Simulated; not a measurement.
# The substitutional impurity Ni_Si in SiC (F-43m) at charge 0, part 2 of 2

Aim: the structure, spin and electronic states of Ni_Si in SiC (F-43m) with charge 0. The model is a cell of 54 host atoms with 1 Si taken out and 1 Ni put in.

Plane-wave PAW DFT, r2SCAN; relaxation and single points of a defect supercell.

So far: The structure; Relaxing the atoms, r2SCAN.

### 3. Levels and charges at this geometry

Level of this step: plane-wave PAW DFT, r2SCAN; single point of a neutral defect supercell on the structure relaxed with r2SCAN; PAW set soft_1.

This run also reports how far each state near the gap is spread.

File q0.point/input.yaml:

```yaml
crystal:
  checkpoint: "../q0.relax.run"
  host: checkpoint
basis:
  ecutwfc: 500
  xc_grid: 2
hamiltonian:
  xc: r2scan
  pseudopotentials: { kind: paw, paw: { folder: soft_1 } }
kpoints:
  mp_grid: { grid: [2, 2, 2], shift: [0.5, 0.5, 0.5] }
scf:
  occupations: { method: fixed }
  max_iter: 60
output:
  forces: true
  eigenvalues: true
  charged_corrections:
    epsilon: 7.06
    static_epsilon: 10.43
    defect_position: [0.333333, 0.666667, 0.666667]
  eigenstates: { localisation: true }
  populations: true
  band_densities: [{ bands: [v1, v1] }, { bands: [c1, c1] }]
  write_density: true
  write_potential: true
  volumetric_format: npy
checkpoint:
  read: "../q0.relax.run"
  write: "../q0.point.run"
  compress: false
  write_wavefunctions: false
  write_every: 100000
```

Launch:

```console
$ dft run input.yaml --threads 4 --pin off --max-ram 7536MiB --backend cpu --events-out ev --progress --plain --runs-dir out
```

Numbers of over 12 decimals in the logs are rounded to 6 here.

Log:

```text
[...]
crystal.checkpoint: the structure is that of <dir>, a `relax` run, at its step 6: its result, under r2scan at a charge of 0 e; 54 atoms read, 0 with a starting moment; crystal.structure_sha256 for this input is
[...]
Crystal: 54 atoms, lattice volume = 558.142 Å³
Basis set: ecut = 500 eV, 14163 PW (Γ), exchange–correlation on 144×144×144 points (8 copies of the dense FFT grid, shifted against one another)
Bands: 169, of which v1, the nominal top of the filled ones, is band 115 counted from 1 (114 counted from 0)
Symmetry: 1 space group operations
[...]
k-points: 4 of 8 (time reversal used)
[...]
SCF iter   1: F=—  HF=-29267.754086 eV  |F-HF|=—  |Δ(HF+E_count)|=         —  Δρ=4.46e-6  dr2=8.46e-8  dr2_τ=5.72e-10  ethr=1.16e-10  ⟨swp⟩=3.0  Hψ=1597  notcnv=0
[...]
SCF iter   3: F=-29267.754086 eV  HF=-29267.754086 eV  |F-HF|=1.54e-9  |Δ(HF+E_count)|=   5.10e-8  Δρ=9.50e-7  dr2=3.07e-9  dr2_τ=9.54e-11  ethr=3.68e-11  ⟨swp⟩=7.0  Hψ=3854  notcnv=0
SCF 1 converged in 3 iterations: F = -29267.754086 eV  dr2 = 3.07e-9
[...]
SCF converged after 3 iterations
Free energy (F): -29267.754086 eV
[...]
Internal energy: -29267.754086 eV  (E = F + TS)
E sigma→0 (E₀):  -29267.754086 eV
Fermi energy:    10.450528 eV
[...]
--- Forces (eV/Å), atoms counted from 1 ---
  atom   1  Si     0.00929679    -0.00018489     0.00153576
  atom   2  C      0.00156528     0.00158752    -0.00186930
  [... 2 atoms left out ...]
  atom   5  Si    -0.00413298     0.00142639     0.00398181
  [... 12 atoms left out ...]
  atom  18  C      0.00479708     0.00034640    -0.00171731
  [... 2 atoms left out ...]
  atom  21  Si     0.00181200     0.00042526    -0.00302648
  [... 1 atom left out ...]
  atom  23  Si    -0.00278352    -0.00231212    -0.00351700
  [... 6 atoms left out ...]
  atom  30  C     -0.00142630    -0.00339543     0.00495264
  [... 3 atoms left out ...]
  atom  34  C     -0.01294578    -0.00512096    -0.00048396
  atom  35  Ni    -0.00480580    -0.01588288    -0.00155338
  atom  36  C      0.01479327     0.01563870     0.00480721
  [... 14 atoms left out ...]
  atom  51  Si     0.00369731    -0.00253581    -0.00379915
  [... 1 atom left out ...]
  atom  53  Si    -0.00073283    -0.00341723    -0.00124429
  [... 1 atom left out ...]
  max |Σ_I F_I| component: 4.04e-3 eV/Å
--- Band table (eV) ---
[...]
[... further k-points left out ...]
--- Löwdin populations: 54 sites ---
  site symbol       q [e]
     0     Si      2.9444
     1      C      4.9696
  [... 2 atoms left out ...]
     4     Si      2.9653
  [... 12 atoms left out ...]
    17      C      4.9018
  [... 2 atoms left out ...]
    20     Si      2.9653
  [... 1 atom left out ...]
    22     Si      2.9600
  [... 6 atoms left out ...]
    29      C      4.9023
  [... 3 atoms left out ...]
    33      C      4.9011
    34     Ni     17.1073
    35      C      4.8867
  [... 14 atoms left out ...]
    50     Si      2.9655
  [... 1 atom left out ...]
    52     Si      2.9601
  [... 1 atom left out ...]
  spilling = 0.009815 (of n_electrons = 230.000000)
--- Band densities, each state counted as filled ---
  window                                       electrons  max residual (eV)  cut levels
  bands: [v1, v1]                               2.000000             1.4e-9           0
  bands: [c1, c1]                               2.000000             4.6e-5           0
```

Run time: 36 s. Hardware: 4 threads of Arm Neoverse V1, shared host; peak memory 2.5 GiB; 2.3 min of CPU time.

In the SCF lines HF is the Harris–Foulkes energy and dr2 the Hartree energy of the density residual, in eV; the loop may stop once dr2 is under the threshold and the program's other checks hold. Hψ counts applications of the Hamiltonian.

From eigenstates.tsv, first k-point; energies on the run's zero. The participation number counts the atoms that a state is spread over, of 54; bands count from 0.

```
spin  band  energy (eV)  occupation  participation  largest share on  share
both   109        8.628        2.00           31.4              Ni35   0.10
both   110        8.898        2.00           11.3              Ni35   0.26
both   111        8.898        2.00           11.3              Ni35   0.26
both   112        9.177        2.00           34.2               C38   0.05
both   113        9.177        2.00           34.2               C38   0.05
both   114       10.450        2.00            5.1              Ni35   0.37
both   115       10.806        0.00            5.9              Ni35   0.33
both   116       10.807        0.00            5.9              Ni35   0.33
both   117       12.426        0.00           48.6               Si9   0.03
both   118       12.444        0.00           48.4               Si9   0.03
both   119       12.444        0.00           48.4               Si9   0.03
```

Under r2SCAN at the first k-point of a 2×2×2 shifted mesh, the highest filled state is spread over 5 of 54 atoms, and the lowest empty one, 0.36 eV above it, is spread over 6 of 54 atoms.

Löwdin populations of the atoms near the centre, and their excess over far atoms of the same element, which can also hold differences between inequivalent host sites (the log counts sites from 0):

```
atom  distance from the centre (Å)  electrons  excess
Ni35                          0.02     17.107       -
 C36                          1.94      4.887  -0.076
 C34                          1.95      4.901  -0.061
 C18                          1.95      4.902  -0.061
 C30                          1.96      4.902  -0.060
Si23                          3.07      2.960   0.014
Si21                          3.07      2.965   0.019
Si53                          3.07      2.960   0.014
```

Smooth density of the highest filled band in the ac plane at fractional y = 0.667, through the centre, with atoms of Si and Ni within 0.45 Å of it.

Ten steps, logarithmic in the rise over the least value, from '_' (0.0 Å⁻³) to '@' (1.8 Å⁻³), each cell a mean:
```
____________________________________________________
__________________________________________________..
..__________________....__________________________..
..__............__........__________________________
____..::....::::............________________________
____..::::..::====::..::......______________________
______....__--**##++........________________________
________....--##@@@@++::....________________________
__________..::==%%@@**--::..________________________
____________..::==++==--::..________________________
______________..............________________________
__________________..........________________________
__________________....::::..________________________
____________________........________________________
____________________________________________________
____________________________..______________________
______________________________..____________________
____________________________________________________
____________________________________________________
____________________________________________________
____________________________________________________
____________________________________________________
____________________________________________________
____________________________________________________
```
Columns run along a (9.2 Å), rows up along c (9.2 Å). Atoms in or near the plane, at fractional coordinates: Si at (0.00, 0.00), Si at (0.00, 0.33), Si at (0.00, 0.67), Si at (0.33, 0.00), Si at (0.33, 0.34), Ni at (0.33, 0.67), Si at (0.67, 0.00), Si at (0.67, 0.34), Si at (0.67, 0.67).

Smooth density of the lowest empty band in the ac plane at fractional y = 0.667, through the centre, with atoms of Si and Ni within 0.45 Å of it.

Values in Å⁻³, 13 rows by 16 columns, each cell a mean:
```
0.0 0.0 0.0 0.0 0.0 0.0 0.0 0.0 0.0 0.0 0.0 0.0 0.0 0.0 0.0 0.0
0.0 0.0 0.0 0.0 0.0 0.0 0.0 0.0 0.0 0.0 0.0 0.0 0.0 0.0 0.0 0.0
0.0 0.0 0.0 0.0 0.0 0.0 0.1 0.0 0.0 0.0 0.0 0.0 0.0 0.0 0.0 0.0
0.0 0.0 0.0 0.0 0.2 0.5 0.1 0.1 0.0 0.0 0.0 0.0 0.0 0.0 0.0 0.0
0.0 0.0 0.0 0.0 0.2 1.1 0.2 0.0 0.0 0.0 0.0 0.0 0.0 0.0 0.0 0.0
0.0 0.0 0.0 0.0 0.0 0.1 0.0 0.0 0.0 0.0 0.0 0.0 0.0 0.0 0.0 0.0
0.0 0.0 0.0 0.0 0.0 0.0 0.0 0.0 0.0 0.0 0.0 0.0 0.0 0.0 0.0 0.0
0.0 0.0 0.0 0.0 0.0 0.0 0.0 0.0 0.0 0.0 0.0 0.0 0.0 0.0 0.0 0.0
0.0 0.0 0.0 0.0 0.0 0.0 0.0 0.0 0.0 0.0 0.0 0.0 0.0 0.0 0.0 0.0
0.0 0.0 0.0 0.0 0.0 0.0 0.0 0.0 0.0 0.0 0.0 0.0 0.0 0.0 0.0 0.0
0.0 0.0 0.0 0.0 0.0 0.0 0.0 0.0 0.0 0.0 0.0 0.0 0.0 0.0 0.0 0.0
0.0 0.0 0.0 0.0 0.0 0.0 0.0 0.0 0.0 0.0 0.0 0.0 0.0 0.0 0.0 0.0
0.0 0.0 0.0 0.0 0.0 0.0 0.0 0.0 0.0 0.0 0.0 0.0 0.0 0.0 0.0 0.0
```
Columns run along a (9.2 Å), rows up along c (9.2 Å). Atoms in or near the plane, at fractional coordinates: Si at (0.00, 0.00), Si at (0.00, 0.33), Si at (0.00, 0.67), Si at (0.33, 0.00), Si at (0.33, 0.34), Ni at (0.33, 0.67), Si at (0.67, 0.00), Si at (0.67, 0.34), Si at (0.67, 0.67).

Electrostatic potential energy in the ac plane at fractional y = 0.667, through the centre, with atoms of Si and Ni within 0.45 Å of it. With pseudopotentials it is smooth inside the atoms' cores, unlike the true potential.

Ten even steps from '0' (-25 eV) to '9' (12 eV), each cell a mean:
```
31179971130489960220699840
10279997300489996201689985
76789999876789999866899999
98889999998899999987899999
87579998997578888986589888
57668853478667742477568633
03788834646888710126778500
61489945983799822622899603
31179974784499960320699840
10279997443589985201689984
76689999876799999766899998
98789999998899999987899999
98568988897679988886589888
57657852367568742477568633
13778720115778710126778500
61489840541689821622799603
31179972130489961220699840
10279997300489996201689984
76789999876789999866899999
98789999998899999987899999
97568988897579888886589888
57657852367557742477568632
03778720015778610026778500
61489840640699722622899603
```
Columns run along a (9.2 Å; values clipped at the 3rd and 97th percentile), rows up along c (9.2 Å). Atoms in or near the plane, at fractional coordinates: Si at (0.00, 0.00), Si at (0.00, 0.33), Si at (0.00, 0.67), Si at (0.33, 0.00), Si at (0.33, 0.34), Ni at (0.33, 0.67), Si at (0.67, 0.00), Si at (0.67, 0.34), Si at (0.67, 0.67).

From the caveats of place-levels on the r2SCAN run of this state at a 2×2×2 shifted mesh, each cut to its opening words:

- charge 0: its alignment with the host at atomic sites is doubtful: the mean over the far sites moves by -0.0746 eV from their farther parts to their nearer, more than [...]

### 4. Summary of results

```json
{
  "charge": "0",
  "total moment": "none, the run has no spin polarisation",
  "energy over the lowest state of this charge, uncorrected": "0.11 eV",
  "energy gained in the first finished relaxation of this state as set up": "1.93 eV, from the randomly displaced start",
  "largest displacement from the ideal sites": "0.07 Å",
  "neighbours of Ni35": "C 1.95, C 1.95, C 1.95, C 1.96, Si 3.06, Si 3.06, Si 3.06, Si 3.08, Si 3.08, Si 3.08, Si 3.08, Si 3.08, Si 3.08, Si 3.09 Å",
  "move of Ni35 off its site": "0.02 Å",
  "highest filled state at the first k-point": "spread over 5 of 54 atoms",
  "lowest empty state at the first k-point": "0.36 eV above it, spread over 6 of 54 atoms"
}
```

In words: At charge 0 the cell relaxes by 1.93 eV from its start (a figure that depends in part on that start) in its first finished relaxation; after the last one (r2SCAN) atoms stand up to 0.07 Å from the ideal sites; at the first k-point the highest filled state is spread over 5 of 54 atoms and the lowest empty one lies 0.36 eV above it. place-levels (r2SCAN) holds charge 0 at 2 μB (lowest) and 0 μB (0.11 eV over the lowest), and puts (+1/0) at 0.48 eV and (0/−1) at 1.29 eV above the valence top, with a gap of 1.71 eV. Another run of this charge, with another spin or start, lies 0.11 eV lower under r2SCAN at a 2×2×2 shifted mesh, a margin that sampling or further relaxation can turn. The energy fell by 1.932 eV from the randomly displaced start; against the sites as typed, C30 ends farthest off, by 0.07 Å, once the mean shift is taken out. Keep in mind: r2SCAN makes the gap too small and tends to spread out bound carriers.

[Logs are printed without paths, hosts, clocks, repeated set-up lines and the standing remarks that a program may print on its own settings, such as how far it seeks lower states.]

[Hosts, paths, dates, database ids (printed as entryN), source tags and the programs' standing remarks are cut or masked in the printed files.]

[A defect's name tells the site on which it was built; relaxed atoms can leave that site.]

[For some hosts the program warned that the k-mesh of the response run may be too coarse for force constants and the static dielectric constant; such warnings are not shown here.]
